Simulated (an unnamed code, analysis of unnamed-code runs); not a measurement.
**AlN (P6_3mc): C_N, q = 0**

How does the lattice of AlN (P6_3mc) respond to C_N at charge 0, and which states lie at the filling edge? The model is a cell of 96 host atoms with 1 N taken out and 1 C put in.

Main program and level: unnamed code; plane-wave PAW DFT, r2SCAN; relaxation and single points of a defect supercell.

### 1. Set-up

The cell holds 96 atoms: 48 Al, 47 N and 1 C. Its edges and angles: a = 10.762 Å, b = 10.762 Å, c = 9.957 Å, α = 90.0°, β = 90.0°, γ = 120.0°. It derives from AlN (space group P6_3mc). Nearest the centre at fractional (0.500, 0.667, 0.439): C82 at 0.00 Å, Al30 at 1.89 Å, Al77 at 1.89 Å, Al76 at 1.89 Å, Al73 at 1.90 Å, N33 at 3.07 Å, N45 at 3.07 Å, N80 at 3.07 Å.

The host's dielectric constants go in as inputs: (4.50, 4.50, 4.73) for the electrons alone, (8.21, 8.21, 9.77) with the ions, from a response run on this crystal (DFPT, PBEsol) at that run's own cell.

The cell's shortest repeat is 10.0 Å.

The total moment is held at 1 μB.

### 2. Relaxation, r2SCAN

Random displacements of about 0.05 Å break the site symmetry at the start, so that the relaxation can reach a distorted minimum if there is one. Forces are taken at the zone centre alone. The electron count is odd, so at least one spin is unpaired; this run locks the moment at 1 μB.

q0_M1.relax_smeared/input.yaml reads:

```yaml
crystal:
  lattice:
    - [4.66011046, 2.69051603, 0.0]
    - [-4.66011046, 2.69051603, 0.0]
    - [0.0, 0.0, 4.97845463]
  atoms:
    - { symbol: Al, position: [0.0, 0.33333333, 0.49718242] }
    - { symbol: Al, position: [0.33333333, 0.0, 0.49718242] }
    - { symbol: Al, position: [0.66666667, 0.66666667, 0.49718242] }
    - { symbol: Al, position: [0.0, 0.66666667, 0.99718242] }
    - { symbol: Al, position: [0.33333333, 0.33333333, 0.99718242] }
    - { symbol: Al, position: [0.66666667, 0.0, 0.99718242] }
    - { symbol: "N", position: [0.0, 0.66666667, 0.37881758] }
    - { symbol: "N", position: [0.33333333, 0.33333333, 0.37881758] }
    - { symbol: "N", position: [0.66666667, 0.0, 0.37881758] }
    - { symbol: "N", position: [0.0, 0.33333333, 0.87881758] }
    - { symbol: "N", position: [0.33333333, 0.0, 0.87881758] }
    - { symbol: "N", position: [0.66666667, 0.66666667, 0.87881758] }
  supercell: [2, 2, 2]
  defects: [{ substitution: { at: 81, symbol: C } }]
basis:
  ecutwfc: 500
  xc_grid: 2
hamiltonian:
  xc: r2scan
kpoints:
  mp_grid: { grid: [1, 1, 1] }
magnetization:
  spin_polarized: true
  initial_magnetization: 1
  spin_locking: { lock_magnetization: hard }
scf:
  occupations: { method: fermi_dirac, width: 0.01 }
  max_iter: 100
output:
  forces: true
  charged_corrections: { epsilon: [4.5, 4.5, 4.73], static_epsilon: [8.21, 8.21, 9.77] }
relax:
  f_tol: 0.01
  max_steps: 80
  random_displacement: { amplitude: 0.05, seed: 7 }
checkpoint:
  write: "../q0_M1.relax_smeared.run"
  compress: false
  write_wavefunctions: true
  write_every: 100000
```

The run is started by

```bash
dft run input.yaml --threads 4 --pin off --max-ram 7536MiB --backend cpu --events-out ev --progress --plain --runs-dir out
```

Numbers of over 12 decimals in the logs are rounded to 6 here.

What it wrote:

```text
[... repeated set-up lines and file paths are left out, and long positions are rounded to six places ...]
Warning: This run holds its total moment fixed (magnetization.spin_locking.lock_magnetization: hard) and mixes its density by anderson or broyden (scf.mixing.algorithm, typed or taken by auto). [...]
Engine: dft, x86_64-unknown-linux-gnu
Pseudopotentials: kind: paw
Pseudopotential: Al, paw, valence charge 3, recommended cutoff 500 eV (meta_gga), Al.paw
Pseudopotential: N, paw, valence charge 5, recommended cutoff 500 eV (meta_gga), N.paw
Pseudopotential: C, paw, valence charge 4, recommended cutoff 500 eV (meta_gga), C.paw
Functional definition: r2SCAN
  parameter k0 = 0.174
  parameter k1 = 0.065
  parameter a1 = 4.9479
  exchange = r2scan_x(k0 = k0, k1 = k1, a1 = a1)
  correlation = r2scan_c
Crystal: 96 atoms, lattice volume = 998.726 Å³
Basis set: ecut = 500 eV, 25387 PW (Γ), exchange–correlation on 160×160×150 points (8 copies of the dense FFT grid, shifted against one another)
Bands: 288, of which v1, the nominal top of the filled ones, is band 192 counted from 1 (191 counted from 0)
Symmetry: 1 space group operations
k-points: 1
Non-local potential: Al, projectors of the file, l = 0: 2, l = 1: 2, l = 2: 1
Non-local potential: N, projectors of the file, l = 0: 2, l = 1: 2, l = 2: 1
Non-local potential: C, projectors of the file, l = 0: 2, l = 1: 2, l = 2: 1
PAW form: soft (Blöchl's): semilocal exchange-correlation on the pseudo side does not see the compensation charge
PAW frozen core: Al, regenerated for the run's functional (the file was generated under x = pbe(κ = 0.804, μ = 0.219515), c = pbe(β = 0.066725))
PAW frozen core: N, regenerated for the run's functional (the file was generated under x = pbe(κ = 0.804, μ = 0.219515), c = pbe(β = 0.066725))
PAW frozen core: C, regenerated for the run's functional (the file was generated under x = pbe(κ = 0.804, μ = 0.219515), c = pbe(β = 0.066725))
PAW one-centre angular grid: Al, 302 points (default); XC on 160 Gauss nodes
PAW one-centre angular grid: N, 302 points (default); XC on 160 Gauss nodes
PAW one-centre angular grid: C, 302 points (default); XC on 239 of its mesh's 2573 points in the sphere
Initial density: superposition of atomic densities (chi_scale 0.1, normalization cell, long waves kept (reshape's long-wave potential 0.21 eV rms))
Starting moments: Σ|m| = 1 μB on 96 of 96 sites
Initial wavefunctions: pseudopotential atomic-orbital guess
Functional: x = r2scan, c = r2scan; τ floored in thin density (d = 2e-4 eV/Å³)
SCF iter   1: F=—  HF=-44477.130119 eV  |F-HF|=—  |Δ(HF+E_count)|=         —  Δρ=6.82e-2 (↑6.82e-2 ↓6.72e-2)  dr2=2.36e2  dr2_τ=6.93e0  dr2_m=3.03e-2  M=1.000 μB ∫|m|=1.003 μB  β_m=1.20  ethr=3.10e-3  ⟨swp⟩=6.0  Hψ=2498  notcnv=0  defer=42
preconditioner: auto → Resta (q_TF=auto, 2.326 Å⁻¹)  ε∞=3.3  [insulator: Δε(μ)=0.147 eV  Ē_g=15.078 eV  σ=0.010 eV  W_gap=1.00  n_scr=210 (ndim 8)  ℏωp=23.0 eV  f_vac=0.000  D(μ)=0.13/eV (n_scr^D=0)  ε∞_Penn≈3.3]
spin=Collinear: Resta preconditioning applied to the charge; magnetization (m = ρ↑ − ρ↓) channel mixes plain (no charge-response kernel on spin).
SCF iter   2: F=—  HF=-44430.902295 eV  |F-HF|=—  |Δ(HF+E_count)|=    4.62e1  Δρ=3.54e-2 (↑3.54e-2 ↓3.52e-2)  dr2=6.53e1  dr2_τ=5.81e-1  dr2_m=2.27e-2  M=1.000 μB ∫|m|=1.191 μB  β_m=1.20  ethr=3.10e-3  ⟨swp⟩=3.0  Hψ=1084  notcnv=0  defer=174  κ⁻¹=1.0e0(r=1)
SCF iter   3: F=—  HF=-44424.279918 eV  |F-HF|=—  |Δ(HF+E_count)|=    6.62e0  Δρ=1.86e-2 (↑1.76e-2 ↓1.86e-2)  dr2=8.49e0  dr2_τ=9.55e-2  dr2_m=1.00e-1  M=1.000 μB ∫|m|=1.292 μB  β_m=1.20  ethr=3.10e-3  ⟨swp⟩=3.0  Hψ=818  notcnv=0  defer=174  κ⁻¹=7.8e-2(r=2)
SCF iter   4: F=—  HF=-44425.287034 eV  |F-HF|=—  |Δ(HF+E_count)|=    1.01e0  Δρ=1.29e-2 (↑1.29e-2 ↓1.28e-2)  dr2=3.67e0  dr2_τ=4.97e-2  dr2_m=2.67e-3  M=1.000 μB ∫|m|=1.200 μB  β_m=1.20  ethr=2.22e-3  ⟨swp⟩=2.0  Hψ=972  notcnv=0  defer=174  κ⁻¹=8.0e-3(r=3)
SCF iter   5: F=—  HF=-44425.549957 eV  |F-HF|=—  |Δ(HF+E_count)|=   2.63e-1  Δρ=3.29e-3 (↑3.23e-3 ↓3.29e-3)  dr2=2.71e-1  dr2_τ=4.96e-3  dr2_m=6.75e-3  M=1.000 μB ∫|m|=1.197 μB  β_m=1.20  ethr=9.59e-4  ⟨swp⟩=2.0  Hψ=710  notcnv=0  defer=174  κ⁻¹=1.5e-3(r=4)
SCF iter   6: F=—  HF=-44425.596505 eV  |F-HF|=—  |Δ(HF+E_count)|=   4.65e-2  Δρ=1.60e-3 (↑1.31e-3 ↓1.60e-3)  dr2=6.49e-2  dr2_τ=7.75e-4  dr2_m=9.89e-4  M=1.000 μB ∫|m|=1.173 μB  β_m=1.20  ethr=7.07e-5  ⟨swp⟩=2.5  Hψ=967  notcnv=0  defer=180  κ⁻¹=4.0e-4(r=5)
SCF iter   7: F=—  HF=-44425.599515 eV  |F-HF|=—  |Δ(HF+E_count)|=   3.01e-3  Δρ=6.20e-4 (↑6.00e-4 ↓6.20e-4)  dr2=8.29e-3  dr2_τ=1.32e-4  dr2_m=1.81e-4  M=1.000 μB ∫|m|=1.166 μB  β_m=1.20  ethr=1.69e-5  ⟨swp⟩=2.0  Hψ=698  notcnv=0  defer=180  κ⁻¹=7.2e-5(r=6)
SCF iter   8: F=—  HF=-44425.601277 eV  |F-HF|=—  |Δ(HF+E_count)|=   1.76e-3  Δρ=4.06e-4 (↑3.91e-4 ↓4.06e-4)  dr2=3.65e-3  dr2_τ=4.34e-5  dr2_m=1.51e-5  M=1.000 μB ∫|m|=1.164 μB  β_m=1.20  ethr=2.16e-6  ⟨swp⟩=2.0  Hψ=698  notcnv=0  defer=180  κ⁻¹=7.3e-6(r=7)
SCF iter   9: F=—  HF=-44425.601537 eV  |F-HF|=—  |Δ(HF+E_count)|=   2.61e-4  Δρ=1.36e-4 (↑1.27e-4 ↓1.36e-4)  dr2=4.19e-4  dr2_τ=6.68e-6  dr2_m=2.11e-5  M=1.000 μB ∫|m|=1.163 μB  β_m=1.20  ethr=9.53e-7  ⟨swp⟩=2.0  Hψ=701  notcnv=0  defer=180  κ⁻¹=2.1e-6(r=8)
SCF iter  10: F=—  HF=-44425.601927 eV  |F-HF|=—  |Δ(HF+E_count)|=   3.89e-4  Δρ=8.09e-5 (↑4.88e-5 ↓8.09e-5)  dr2=1.15e-4  dr2_τ=7.09e-7  dr2_m=5.37e-6  M=1.000 μB ∫|m|=1.163 μB  β_m=1.20  ethr=1.09e-7  ⟨swp⟩=2.0  Hψ=686  notcnv=0  defer=180  κ⁻¹=1.0e-6(r=8)
SCF iter  11: F=—  HF=-44425.601944 eV  |F-HF|=—  |Δ(HF+E_count)|=   1.69e-5  Δρ=7.15e-5 (↑4.27e-5 ↓7.15e-5)  dr2=9.09e-5  dr2_τ=3.53e-7  dr2_m=2.81e-6  M=1.000 μB ∫|m|=1.163 μB  β_m=1.20  ethr=3.01e-8  ⟨swp⟩=2.0  Hψ=685  notcnv=0  defer=180  κ⁻¹=1.7e-6(r=8)
SCF iter  12: F=—  HF=-44425.601956 eV  |F-HF|=—  |Δ(HF+E_count)|=   1.22e-5  Δρ=5.17e-5 (↑3.80e-5 ↓5.17e-5)  dr2=5.49e-5  dr2_τ=2.25e-7  dr2_m=7.16e-7  M=1.000 μB ∫|m|=1.163 μB  β_m=1.20  ethr=2.37e-8  ⟨swp⟩=2.5  Hψ=687  notcnv=0  defer=180  κ⁻¹=1.1e-6(r=8)
SCF iter  13: F=—  HF=-44425.601955 eV  |F-HF|=—  |Δ(HF+E_count)|=   7.02e-7  Δρ=1.89e-5 (↑1.89e-5 ↓1.75e-5)  dr2=7.10e-6  dr2_τ=1.05e-7  dr2_m=2.94e-7  M=1.000 μB ∫|m|=1.163 μB  β_m=1.20  ethr=1.43e-8  ⟨swp⟩=3.0  Hψ=909  notcnv=0  defer=180  κ⁻¹=9.1e-6(r=8)
SCF iter  14: F=—  HF=-44425.601956 eV  |F-HF|=—  |Δ(HF+E_count)|=   2.10e-7  Δρ=1.05e-5 (↑6.30e-6 ↓1.05e-5)  dr2=1.61e-6  dr2_τ=1.71e-8  dr2_m=2.00e-7  M=1.000 μB ∫|m|=1.163 μB  β_m=1.20  ethr=6.53e-10  ⟨swp⟩=3.0  Hψ=1349  notcnv=0  κ⁻¹=2.2e-5(r=8)
[...]
SCF iter   1: F=—  HF=-44428.646807 eV  |F-HF|=—  |Δ(HF+E_count)|=         —  Δρ=1.44e-4 (↑8.49e-5 ↓1.44e-4)  dr2=4.21e-4  dr2_τ=2.12e-4  dr2_m=3.10e-5  M=1.000 μB ∫|m|=1.171 μB  β_m=1.20  ethr=7.51e-7  ⟨swp⟩=4.0  Hψ=1334  notcnv=0  defer=180
SCF iter   2: F=—  HF=-44428.646861 eV  |F-HF|=—  |Δ(HF+E_count)|=   5.39e-5  Δρ=1.17e-4 (↑7.13e-5 ↓1.17e-4)  dr2=2.90e-4  dr2_τ=8.03e-7  dr2_m=1.04e-5  M=1.000 μB ∫|m|=1.171 μB  β_m=1.20  ethr=1.10e-7  ⟨swp⟩=2.0  Hψ=954  notcnv=0  defer=180  κ⁻¹=1.0e0(r=1)
SCF iter   3: F=—  HF=-44428.646903 eV  |F-HF|=—  |Δ(HF+E_count)|=   4.21e-5  Δρ=9.78e-5 (↑6.27e-5 ↓9.78e-5)  dr2=1.94e-4  dr2_τ=4.09e-7  dr2_m=3.76e-6  M=1.000 μB ∫|m|=1.171 μB  β_m=1.20  ethr=7.57e-8  ⟨swp⟩=2.0  Hψ=686  notcnv=0  defer=180  κ⁻¹=1.1e-1(r=2)
SCF iter   4: F=—  HF=-44428.646914 eV  |F-HF|=—  |Δ(HF+E_count)|=   1.12e-5  Δρ=6.37e-5 (↑5.44e-5 ↓6.37e-5)  dr2=1.01e-4  dr2_τ=1.33e-7  dr2_m=2.47e-7  M=1.000 μB ∫|m|=1.171 μB  β_m=1.20  ethr=5.06e-8  ⟨swp⟩=2.0  Hψ=686  notcnv=0  defer=180  κ⁻¹=1.7e-2(r=3)
SCF iter   5: F=—  HF=-44428.646900 eV  |F-HF|=—  |Δ(HF+E_count)|=   1.41e-5  Δρ=1.00e-5 (↑8.72e-6 ↓1.00e-5)  dr2=1.86e-6  dr2_τ=2.52e-8  dr2_m=3.38e-7  M=1.000 μB ∫|m|=1.171 μB  β_m=1.20  ethr=2.64e-8  ⟨swp⟩=2.5  Hψ=726  notcnv=0  defer=180  κ⁻¹=1.6e-3(r=4)
SCF iter   6: F=—  HF=-44428.647147 eV  |F-HF|=—  |Δ(HF+E_count)|=   2.47e-4  Δρ=7.91e-6 (↑4.48e-6 ↓7.91e-6)  dr2=7.45e-7  dr2_τ=6.96e-9  dr2_m=7.70e-8  M=1.000 μB ∫|m|=1.171 μB  β_m=1.20  ethr=4.86e-10  ⟨swp⟩=3.0  Hψ=766  notcnv=0  defer=180  κ⁻¹=1.6e-3(r=5)
SCF iter   7: F=—  HF=-44428.647148 eV  |F-HF|=—  |Δ(HF+E_count)|=   7.08e-7  Δρ=4.40e-6 (↑3.04e-6 ↓4.40e-6)  dr2=2.88e-7  dr2_τ=1.94e-9  dr2_m=1.14e-8  M=1.000 μB ∫|m|=1.171 μB  β_m=1.20  ethr=1.94e-10  ⟨swp⟩=3.0  Hψ=765  notcnv=0  defer=180  κ⁻¹=1.8e-4(r=6)
SCF iter   8: F=—  HF=-44428.647148 eV  |F-HF|=—  |Δ(HF+E_count)|=   1.91e-7  Δρ=1.65e-6 (↑1.42e-6 ↓1.65e-6)  dr2=5.26e-8  dr2_τ=5.12e-10  dr2_m=1.02e-9  M=1.000 μB ∫|m|=1.171 μB  β_m=1.20  ethr=2.61e-11  ⟨swp⟩=2.0  Hψ=1684  notcnv=0  κ⁻¹=6.3e-5(r=7)
SCF iter   9: F=-44428.647148 eV  HF=-44428.647148 eV  |F-HF|=1.60e-9  |Δ(HF+E_count)|=   2.89e-8  Δρ=5.55e-7 (↑5.24e-7 ↓5.55e-7)  dr2=7.65e-9  dr2_τ=5.72e-11  dr2_m=2.09e-10  M=1.000 μB ∫|m|=1.171 μB  ethr=1.37e-11  ⟨swp⟩=3.0  Hψ=1256  notcnv=0
SCF 16 converged in 9 iterations: F = -44428.647148 eV  dr2 = 7.65e-9
relax step  16: F+E_penalty+E_count = -44428.64714785 eV  Δ(F+E_penalty+E_count) = -7.822e-5 eV  max|allowed force component| = 8.333e-3 eV/Å  Δτ_max = 0.0032 Å  (9 SCF iters, accepted)
NSCF: frozen V_eff on 1 k-points
the band table was solved once a step of the walk had ended and its energy, with any forces and stress, was formed, with the checks that follow a solve (2690 applications of the Hamiltonian). They found nothing against the state; [...]
iter 1 solved again at ethr=1.99e-12 eV; its pass at ethr=3.10e-3 eV (dr2=7.63e-9 eV) is discarded
SCF iter   1: F=—  HF=-44428.647148 eV  |F-HF|=—  |Δ(HF+E_count)|=         —  Δρ=5.55e-7 (↑5.23e-7 ↓5.55e-7)  dr2=7.64e-9  dr2_τ=5.71e-11  dr2_m=2.09e-10  M=1.000 μB ∫|m|=1.171 μB  β_m=1.20  ethr=1.99e-12  ⟨swp⟩=2.0  Hψ=1976  notcnv=0
SCF iter   2: F=-44428.647148 eV  HF=-44428.647148 eV  |F-HF|=1.11e-9  |Δ(HF+E_count)|=   1.75e-9  Δρ=4.22e-7 (↑3.78e-7 ↓4.22e-7)  dr2=4.57e-9  dr2_τ=2.82e-11  dr2_m=7.45e-11  M=1.000 μB ∫|m|=1.171 μB  ethr=1.99e-12  ⟨swp⟩=2.5  Hψ=952  notcnv=0
SCF 17 converged in 2 iterations: F = -44428.647148 eV  dr2 = 4.57e-9
NSCF: frozen V_eff on 1 k-points
the band table was solved once a step of the walk had ended and its energy, with any forces and stress, was formed, with the checks that follow a solve (2018 applications of the Hamiltonian). They found nothing against the state; [...]
SCF converged after 2 iterations
Stability not checked: this state was not tested for a lower state beside it, because the mixer in use, unlike msr1, does not test its closes by its own steps (another_mixer; see scf.mixing.algorithm and scf.lower_state_search)
Magnetization: 1.0000 μB (192.0000 up, 191.0000 down)
Absolute magnetization: 1.1749 μB (∫|ρ↑−ρ↓|, with the PAW one-centre terms)
Spin contamination: 0.0060 ħ² per cell (⟨S²⟩ above its minimum at these occupations)
Per-site moments (μB) at R_I (Å): [(-2.474432136572575e-6, 0.778218), (2.221329958919256e-5, 0.778429), (-0.000168907, 0.779280), [... 93 left out ...]
Free energy (F): -44428.647148 eV
Harris-Foulkes:  -44428.647148 eV  (|F-HF|=1.11e-9)
Internal energy: -44428.647148 eV  (E = F + TS)
E sigma→0 (E₀):  -44428.647148 eV
Fermi energy:    7.774764 (↑ 9.490514, ↓ 7.774764) eV
--- Per-component energies (eV) ---
  E_band       = 563.621544
  E_kinetic    = 7674.727234
  E_local      = -10669.949376  (includes V_loc(G=0)·N_el)
  E_nonlocal   = 2587.603023
  E_hartree    = 3743.399938
  E_xc         = -4735.687034
  E_vxc        = -5703.980505  (∫ρ·V_xc dr)
  E_paw        = -28890.972176  (= ΣΔE_a)
  E_vpaw       = -1117.007915  (= ΣTr[D̂ρ^β])
  E_aug_tail   = 0.000896  (compensation charges beyond the density's cutoff)
  E_vtau       = 305.428344  (kinetic-family band-sum trace: ∫τ·v_τ [+ j·A + Jᵃ·Aᵃ] dr)
  E_ewald      = -14133.470156
  E_core_change = -4.299496  (= ΣΔE_core)
  E_smearing   = -0.000000  (= −TS)
  E_closure    = -0.000000  (closes the sum)
  Σ components = -44428.647148   (vs F -44428.647148, Δ=0.00e0)
--- Forces (eV/Å), atoms counted from 1 ---
  atom   1  Al     0.00053801    -0.00198960     0.00045537
  atom   2  Al     0.00015482     0.00068016     0.00238118
  [... 27 atoms left out ...]
  atom  30  Al     0.00208389     0.00086541    -0.00056338
  [... 14 atoms left out ...]
  atom  45  N      0.00232511     0.00532998    -0.00286362
  [... 27 atoms left out ...]
  atom  73  Al     0.00292795    -0.00382743    -0.00283969
  [... 2 atoms left out ...]
  atom  76  Al    -0.00060788     0.00363103     0.00331652
  atom  77  Al    -0.00011144     0.00081326    -0.00004689
  [... 1 atom left out ...]
  atom  79  N     -0.00165048    -0.00104869    -0.00009729
  atom  80  N     -0.00045053    -0.00029462     0.00222330
  [... 1 atom left out ...]
  atom  82  C      0.00231749    -0.00832779    -0.00220164
  [... 8 atoms left out ...]
  atom  91  N     -0.00311938    -0.00095836     0.00319865
  atom  92  N      0.00029077    -0.00361944    -0.00017936
  [... 4 atoms left out ...]
  max |Σ_I F_I| component: 1.41e-2 eV/Å
--- Band table (eV) ---
  k-point 0 ↑: bands = ["-9.0522", "-8.1948", "-8.1715", "-8.1082", [... 280 left out ...] "18.2259", "18.2886", "18.5689", "18.6239"]
  k-point 0 ↓: bands = ["-9.0433", "-8.1810", "-8.1660", "-8.1020", [... 280 left out ...] "18.2474", "18.3113", "18.6036", "18.6434"]
--- Relaxed structure (16 steps of the walk, 12 accepted, 0 SCFs on fresh bases) ---
  F+E_penalty+E_count = -44428.64714785 eV   max|allowed force component| = 8.333e-3 eV/Å
  atoms:
    - { symbol: Al, position: [0.000133, 0.166411, 0.249035] }
    - { symbol: Al, position: [0.167083, 0.000240, 0.248445] }
    [... 27 atoms left out ...]
    - { symbol: Al, position: [0.326832, 0.493119, 0.502976] }
    [... 14 atoms left out ...]
    - { symbol: N, position: [0.330302, 0.496583, 0.693656] }
    [... 27 atoms left out ...]
    - { symbol: Al, position: [0.504524, 0.670879, 0.243188] }
    [... 2 atoms left out ...]
    - { symbol: Al, position: [0.497673, 0.838354, 0.496071] }
    - { symbol: Al, position: [0.672101, 0.663955, 0.496251] }
    [... 1 atom left out ...]
    - { symbol: N, position: [0.500672, 0.835310, 0.187633] }
    - { symbol: N, position: [0.668980, 0.666951, 0.187672] }
    [... 1 atom left out ...]
    - { symbol: C, position: [0.497856, 0.664066, 0.446242] }
    [... 8 atoms left out ...]
    - { symbol: N, position: [0.499593, 0.833419, 0.688691] }
    - { symbol: N, position: [0.667240, 0.665861, 0.688843] }
    [... 4 atoms left out ...]
```

Elapsed: 8.5 min, on 4 threads of Intel Xeon Platinum 8259CL at 2.50GHz (Skylake/Cascade Lake), shared host; peak memory 2.7 GiB.

The steps of the relaxation:

| step | energy less that of the first step (eV) | largest force component (eV/Å) |
| --- | --- | --- |
| 1 | 0.0000 | 2.9033 |
| 2 | -2.2554 | 1.2518 |
| 3 | -2.9107 | 1.4841 |
| 4 | -2.9957 | 0.8683 |
| 5 | -3.0434 | 0.0464 |
| 6 | -3.0434 | 0.0460 |
| 7 | -3.0443 | 0.0196 |
| 8 | -3.0422 | 0.1245 |
| 9 | -3.0446 | 0.0125 |
| 10 | -3.0445 | 0.0637 |
| 11 | -3.0450 | 0.0140 |
| 12 | -3.0320 | 0.2379 |
| 13 | -3.0450 | 0.0275 |
| 14 | -3.0450 | 0.0348 |
| 15 | -3.0451 | 0.0171 |
| 16 | -3.0452 | 0.0083 |

Relaxation steps 8, 10, 12, 13 were tried and not accepted.

The atoms that moved most (Å, from the sites as typed, ahead of the random displacement, the mean shift of all atoms taken out):

| atom | dx | dy | dz | length |
| --- | --- | --- | --- | --- |
| Al30 | 0.000 | -0.070 | 0.044 | 0.083 |
| Al76 | -0.072 | 0.017 | -0.025 | 0.078 |
| Al77 | 0.072 | 0.017 | -0.023 | 0.078 |
| Al73 | -0.001 | 0.049 | -0.053 | 0.073 |
| C82 | 0.001 | -0.023 | 0.068 | 0.072 |
| N45 | 0.000 | -0.033 | 0.043 | 0.054 |
| N36 | -0.048 | -0.003 | -0.009 | 0.049 |
| N83 | 0.048 | -0.002 | -0.008 | 0.049 |

The largest force component ends at 0.0083 eV/Å, within the tolerance of 0.01 eV/Å. The energy fell by 3.05 eV, counted from the randomly displaced start.

Neighbours of C82 at the end:

| atom | distance (Å) |
| --- | --- |
| Al30 | 1.925 |
| Al77 | 1.941 |
| Al76 | 1.941 |
| Al73 | 2.023 |
| Al85 | 2.980 |
| N91 | 3.019 |
| N92 | 3.020 |
| N45 | 3.053 |
| N33 | 3.085 |

(Continued in part 2 of 2.)

[Logs are printed without paths, hosts, clocks, repeated set-up lines and the standing remarks that a program may print on its own settings, such as how far it seeks lower states.]

[Hosts, paths, dates, database ids (printed as entryN), source tags and the programs' standing remarks are cut or masked in the printed files.]

[A defect's name tells the site on which it was built; relaxed atoms can leave that site.]

[For some hosts the program warned that the k-mesh of the response run may be too coarse for force constants and the static dielectric constant; such warnings are not shown here.]
